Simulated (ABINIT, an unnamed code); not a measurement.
# MgF2 (Sellaite): G0W0 on several meshes in ABINIT, part 2 of 2

Aim: the GW shift of MgF2 (Sellaite) against the k mesh.

ABINIT 10.8.3; PBEsol and many-body steps on it, plane waves. Known limits of the many-body steps: not at the basis limit; coarse k mesh.

So far. Step 4 (2×2×4): The gap on the mesh goes from 6.97 eV to 11.37 eV, a correction of +4.40 eV. Step 5 (Empty states on the mesh, 2×2×2 mesh, 73 bands): On this mesh the gap is 6.970 eV.

### 7. 2×2×2

This step: G0W0 on PBEsol, plane waves, norm-conserving pseudopotentials.

The input, run.abi:

```
acell 3*1.0 Angstrom
rprim 
  4.625000000000 0.000000000000 0.000000000000
  0.000000000000 4.625000000000 0.000000000000
  0.000000000000 0.000000000000 3.052000000000
ntypat 2
znucl 12 9
natom 6
typat 1 1 2 2 2 2
xred 
  0.000000000000 0.000000000000 0.000000000000
  0.500000000000 0.500000000000 0.500000000000
  0.303000000000 0.303000000000 0.000000000000
  0.197000000000 0.803000000000 0.500000000000
  0.697000000000 0.697000000000 0.000000000000
  0.803000000000 0.197000000000 0.500000000000
pp_dirpath "pseudos"
pseudos "Mg.upf, F.upf"
ecut 38
ngkpt 2 2 2
nshiftk 1
shiftk 0 0 0
kptopt 1
chksymbreak 0
istwfk *1
occopt 1
irdwfk 1
optdriver 4
nband 67
gwcalctyp 0
ecutsigx 38
symsigma 1
nkptgw 1
kptgw 
  0.0000000000 0.0000000000 0.0000000000
bdgw 
  22 27
ecuteps 4.2
irdscr 1
ppmodel 1
indata_prefix "in"
outdata_prefix "out"
tmpdata_prefix "tmp"
```

Command:

```sh
$ OMP_NUM_THREADS=1 mpirun -n 4 abinit run.abi > log
```

Numbers of over 12 decimals in the logs are rounded to 6 here.

Log:

```text
.Version 10.8.3 of ABINIT. v10.8.2 released Aug 2026.

 Symmetries : space group P4_2/m n m (#136); Bravais tP (primitive tetrag.)
[... echo of the input left out ...]
== DATASET  1 ==================================================================
-   mpi_nproc: 4, omp_nthreads: 1 (-1 if OMP is not activated)

--- !DatasetInfo
iteration_state: {dtset: 1, }
dimensions: {natom: 6, nkpt: 6, mband: 67, nsppol: 1, nspinor: 1, nspden: 1, mpw: 4960, }
cutoff_energies: {ecut:  38.0, pawecutdg:  -1.0, }
electrons: {nelect:   4.80000000E+01, charge:   0.00000000E+00, occopt:   1.00000000E+00, tsmear:   1.00000000E-02, }

 SIGMA: Calculation of the GW corrections

 Based on a program developped by R.W. Godby, V. Olevano, G. Onida, and L. Reining.
 Incorporated in ABINIT by V. Olevano, G.-M. Rignanese, and M. Torrent.
.Using double precision arithmetic ; gwpc =  8

[... cell and pseudopotentials left out ...]
--------------------------------------------------------------------------------

 ==== K-mesh for the wavefunctions ====
 Number of points in the irreducible wedge :     6
[... list of points left out ...]
 Together with 16 symmetry operations and time-reversal symmetry
 yields     8 points in the full Brillouin Zone.

 ==== Q-mesh for screening function ====
 Number of points in the irreducible wedge :     6
[... list of points left out ...]
 Together with 16 symmetry operations and time-reversal symmetry
 yields     8 points in the full Brillouin Zone.

 vcoul_init : cutoff-mode = AUXILIARY_FUNCTION
 q-points for optical limit:   1
     1)      0.000010    0.000020    0.000030
 setmesh: FFT mesh size selected  =    50x   50x   36
          total number of points  =        90000

 Number of electrons calculated from density =   48.0000; Expected =   48.0000
[...]
number of k-points in BZ                            8
 number of q-points in BZ                            8
 number of frequencies for dSigma/dE                 9
 frequency step for dSigma/dE [eV]                0.25
 number of omega for Sigma on real axis              0
 max omega for Sigma on real axis  [eV]           0.00
 zcut for avoiding poles [eV]                     0.10

 EPSILON^-1 parameters (SCR file):
 dimension of the eps^-1 matrix on file            181
 dimension of the eps^-1 matrix used               181
 number of plane-waves for wavefunctions          4905
 number of bands                                    67
 number of q-points in IBZ                           6
 number of frequencies                               2
 number of real frequencies                          1
 number of imag frequencies                          1

 matrix elements of self-energy operator (all in [eV])

 Perturbative Calculation

--- !SelfEnergy_ee
iteration_state: {dtset: 1, }
kpoint     : [   0.000,    0.000,    0.000, ]
spin       : 1
KS_gap     :    6.970
QP_gap     :   11.158
Delta_QP_KS:    4.188
data: !SigmaeeData |
     Band     E0 <VxcDFT>   SigX SigC(E0)      Z dSigC/dE  Sig(E)    E-E0       E
       22  -0.351 -22.898 -30.250   4.851   0.835  -0.197 -24.988  -2.090  -2.441
       23  -0.351 -22.898 -30.250   4.851   0.835  -0.197 -24.988  -2.090  -2.441
       24  -0.021 -22.942 -30.417   4.956   0.834  -0.199 -25.043  -2.101  -2.122
       25   6.950 -11.290  -6.483  -2.490   0.901  -0.110  -9.203   2.087   9.037
       26  12.066 -10.463  -4.957  -2.718   0.899  -0.112  -7.956   2.506  14.572
       27  12.066 -10.463  -4.957  -2.718   0.899  -0.112  -7.956   2.506  14.572

== END DATASET(S) ==============================================================
================================================================================

 -outvars: echo values of variables after computation  --------
           etotal      0.0000000000E+00
            nband          67
             nkpt           6
          spgroup         136
 [... the other variables as echoed above ...]

 Calculation completed.
```

Hardware: 4 MPI ranks of Arm Neoverse N1, shared host.

This step gave:

```yaml
g0w0_gap_on_the_points_computed: 11.16 eV
starting_gap_on_the_mesh: 6.970 eV
k_of_the_valence_top: 0, 0, 0
k_of_the_conduction_bottom: 0, 0, 0
z_at_the_valence_top: 0.834
z_at_the_conduction_bottom: 0.901
least_direct_g0w0_gap_on_the_computed_points: 11.16 eV
```

Against G0W0 in ABINIT (2×2×4 mesh, 67 bands, screening to 114.3 eV, Godby-Needs plasmon pole), the gap moves by −0.211 eV.

### 8. Empty states on the mesh, 4×4×4 mesh, 73 bands

This step: DFT, PBEsol, plane waves, norm-conserving pseudopotentials.

run.abi: that of step 7 with these lines changed.

```diff
@@ -19,3 +19,3 @@
 ecut 38
-ngkpt 2 2 2
+ngkpt 4 4 4
 nshiftk 1
@@ -24,18 +24,10 @@
 chksymbreak 0
+iscf -2
+irdden 1
 istwfk *1
-occopt 1
-irdwfk 1
-optdriver 4
-nband 67
-gwcalctyp 0
-ecutsigx 38
-symsigma 1
-nkptgw 1
-kptgw 
-  0.0000000000 0.0000000000 0.0000000000
-bdgw 
-  22 27
-ecuteps 4.2
-irdscr 1
-ppmodel 1
+nband 73
+nbdbuf 6
+tolwfr 1e-09
+nstep 60
+prtvol 0
 indata_prefix "in"
```

Log:

```text
.Version 10.8.3 of ABINIT. v10.8.2 released Aug 2026.

 Symmetries : space group P4_2/m n m (#136); Bravais tP (primitive tetrag.)
[... echo of the input left out ...]
== DATASET  1 ==================================================================
-   mpi_nproc: 4, omp_nthreads: 1 (-1 if OMP is not activated)

--- !DatasetInfo
iteration_state: {dtset: 1, }
dimensions: {natom: 6, nkpt: 18, mband: 73, nsppol: 1, nspinor: 1, nspden: 1, mpw: 4960, }
cutoff_energies: {ecut:  38.0, pawecutdg:  -1.0, }
[...]
1.38511    1.40634    1.40634    1.42326    1.42898    1.47121    1.48421    1.49735
   1.50488    1.50488    1.52861    1.58816    1.58816    1.67971    1.71176    1.75500
   1.75589
 prteigrs : prtvol=0 or 1, do not print more k-points.

== END DATASET(S) ==============================================================
================================================================================

 -outvars: echo values of variables after computation  --------
            nband          73
             nkpt          18
          spgroup         136
 [... the other variables as echoed above ...]

 Calculation completed.
```

This step gave:

| Item | Value |
| --- | --- |
| gap | 6.970 eV |
| k of the valence top | 0, 0, 0 |
| k of the conduction bottom | 0, 0, 0 |
| least direct gap | 6.970 eV |
| k points computed | 18 |
| lowest point of the top converged band, above the valence top | 41.62 eV |

On this mesh the gap is 6.970 eV.

### 9. Screening, 4×4×4 mesh, 67 bands, screening to 114.3 eV

This step: RPA screening on PBEsol, plane waves, norm-conserving pseudopotentials.

run.abi: that of step 8 with these lines changed.

```diff
@@ -24,10 +24,11 @@
 chksymbreak 0
-iscf -2
-irdden 1
 istwfk *1
-nband 73
-nbdbuf 6
-tolwfr 1e-09
-nstep 60
-prtvol 0
+occopt 1
+irdwfk 1
+optdriver 3
+nband 67
+ecuteps 4.2
+inclvkb 2
+awtr 1
+symchi 1
 indata_prefix "in"
```

Log:

```text
.Version 10.8.3 of ABINIT. v10.8.2 released Aug 2026.

 Symmetries : space group P4_2/m n m (#136); Bravais tP (primitive tetrag.)
[... echo of the input left out ...]
== DATASET  1 ==================================================================
-   mpi_nproc: 4, omp_nthreads: 1 (-1 if OMP is not activated)

--- !DatasetInfo
iteration_state: {dtset: 1, }
dimensions: {natom: 6, nkpt: 18, mband: 67, nsppol: 1, nspinor: 1, nspden: 1, mpw: 4960, }
cutoff_energies: {ecut:  38.0, pawecutdg:  -1.0, }
[...]
--------------------------------------------------------------------------------
[... chi0 elements left out ...]
 For q-point:  0.000010 0.000020 0.000030
  dielectric constant =   1.9516
  dielectric constant without local fields =   2.0296

  Average fulfillment of the sum rule on Im[epsilon] for q-point    1 :     27.92  [%]
[... wings left out ...]
  q-point number  2        q = ( 0.250000, 0.000000, 0.000000) [r.l.u.]
--------------------------------------------------------------------------------
[... chi0 elements left out ...]
  Average fulfillment of the sum rule on Im[epsilon] for q-point    2 :     39.80  [%]

 [... 16 further q-points ...]
```

Numbers from this step:

```yaml
eps_infinity_with_local_fields_on_this_mesh_along_the_program_s_q_direction: 1.952
the_same_without_local_fields: 2.030
plasma_frequency: 31.84 eV
plane_waves_in_the_screening_matrix: 181
```

### 10. 4×4×4

This step: G0W0 on PBEsol, plane waves, norm-conserving pseudopotentials.

run.abi: that of step 9 with these lines changed.

```diff
@@ -27,8 +27,15 @@
 irdwfk 1
-optdriver 3
+optdriver 4
 nband 67
+gwcalctyp 0
+ecutsigx 38
+symsigma 1
+nkptgw 1
+kptgw 
+  0.0000000000 0.0000000000 0.0000000000
+bdgw 
+  22 27
 ecuteps 4.2
-inclvkb 2
-awtr 1
-symchi 1
+irdscr 1
+ppmodel 1
 indata_prefix "in"
```

Log:

```text
.Version 10.8.3 of ABINIT. v10.8.2 released Aug 2026.

 Symmetries : space group P4_2/m n m (#136); Bravais tP (primitive tetrag.)
[... echo of the input left out ...]
== DATASET  1 ==================================================================
-   mpi_nproc: 4, omp_nthreads: 1 (-1 if OMP is not activated)

--- !DatasetInfo
iteration_state: {dtset: 1, }
dimensions: {natom: 6, nkpt: 18, mband: 67, nsppol: 1, nspinor: 1, nspden: 1, mpw: 4960, }
cutoff_energies: {ecut:  38.0, pawecutdg:  -1.0, }
[...]
25   6.950 -11.308  -6.644  -2.487   0.900  -0.111  -9.348   1.959   8.909
       26  12.066 -10.491  -5.069  -2.753   0.898  -0.113  -8.093   2.398  14.464
       27  12.066 -10.491  -5.069  -2.753   0.898  -0.113  -8.093   2.398  14.464

== END DATASET(S) ==============================================================
================================================================================

 -outvars: echo values of variables after computation  --------
           etotal      0.0000000000E+00
            nband          67
             nkpt          18
          spgroup         136
 [... the other variables as echoed above ...]

 Calculation completed.
```

This step gave:

| Quantity | Value |
| --- | --- |
| G0W0 gap on the points computed | 11.40 eV |
| starting gap on the mesh | 6.970 eV |
| k of the valence top | 0, 0, 0 |
| k of the conduction bottom | 0, 0, 0 |
| least direct G0W0 gap on the computed points | 11.40 eV |

Against G0W0 in ABINIT (2×2×4 mesh, 67 bands, screening to 114.3 eV, Godby-Needs plasmon pole), the gap moves by +0.029 eV.

### 11. The runs together

| run | mesh | bands | screening cutoff (eV) | DFT gap (eV) | gap on the mesh (eV) | direct (eV) | ε∞ used |
| --- | --- | --- | --- | --- | --- | --- | --- |
| 2×2×4 | 2×2×4 | 67 | 114.3 | 6.970 | 11.370 | 11.370 | 1.95 |
| 2×2×2 | 2×2×2 | 67 | 114.3 | 6.970 | 11.159 | 11.159 | 2.05 |
| 4×4×4 | 4×4×4 | 67 | 114.3 | 6.970 | 11.399 | 11.399 | 1.95 |

### 12. Results

```json
{"2×2×4": "11.370 eV", "2×2×2": "11.159 eV", "4×4×4": "11.399 eV", "known limits": "not at the basis limit; coarse k mesh"}
```

In words: 2×2×2: −0.211 eV against 2×2×4. 4×4×4: +0.029 eV against 2×2×4. Bands and cutoff are finite, so the gap is not at the basis limit. The miss can reach some tenths of an eV and take either sign; the mesh is an error of its own. In the G0W0 runs levels were corrected at 1 k point alone, so a gap called «on the mesh» is the least over those, and an edge elsewhere would be missed. The 2×2×4 mesh is coarse for this cell, which bears on the long-range parts of exchange and screening.

[Paths, hosts, dates, memory and timing lines, banners, echoed tables and standing remarks are left out of the program output.]

[Logs are printed without paths, hosts, clocks, repeated set-up lines and the standing remarks that a program may print on its own settings, such as how far it seeks lower states.]

[Runs of the session that timed out or met a known fault of the program may be left out.]

[Hosts, paths, dates, database ids (printed as entryN), source tags and the programs' standing remarks are cut or masked in the printed files.]

[G0W0 gaps are taken among the corrected bands and points alone; a level outside them can change the order at an edge.]

[Where the unnamed code stands beside ABINIT at settings called matched, ABINIT's density can come from a denser mesh and the files from another edition; pairs whose starting gaps differed by over 0.03 eV were left out, so agreement reads better than it is.]
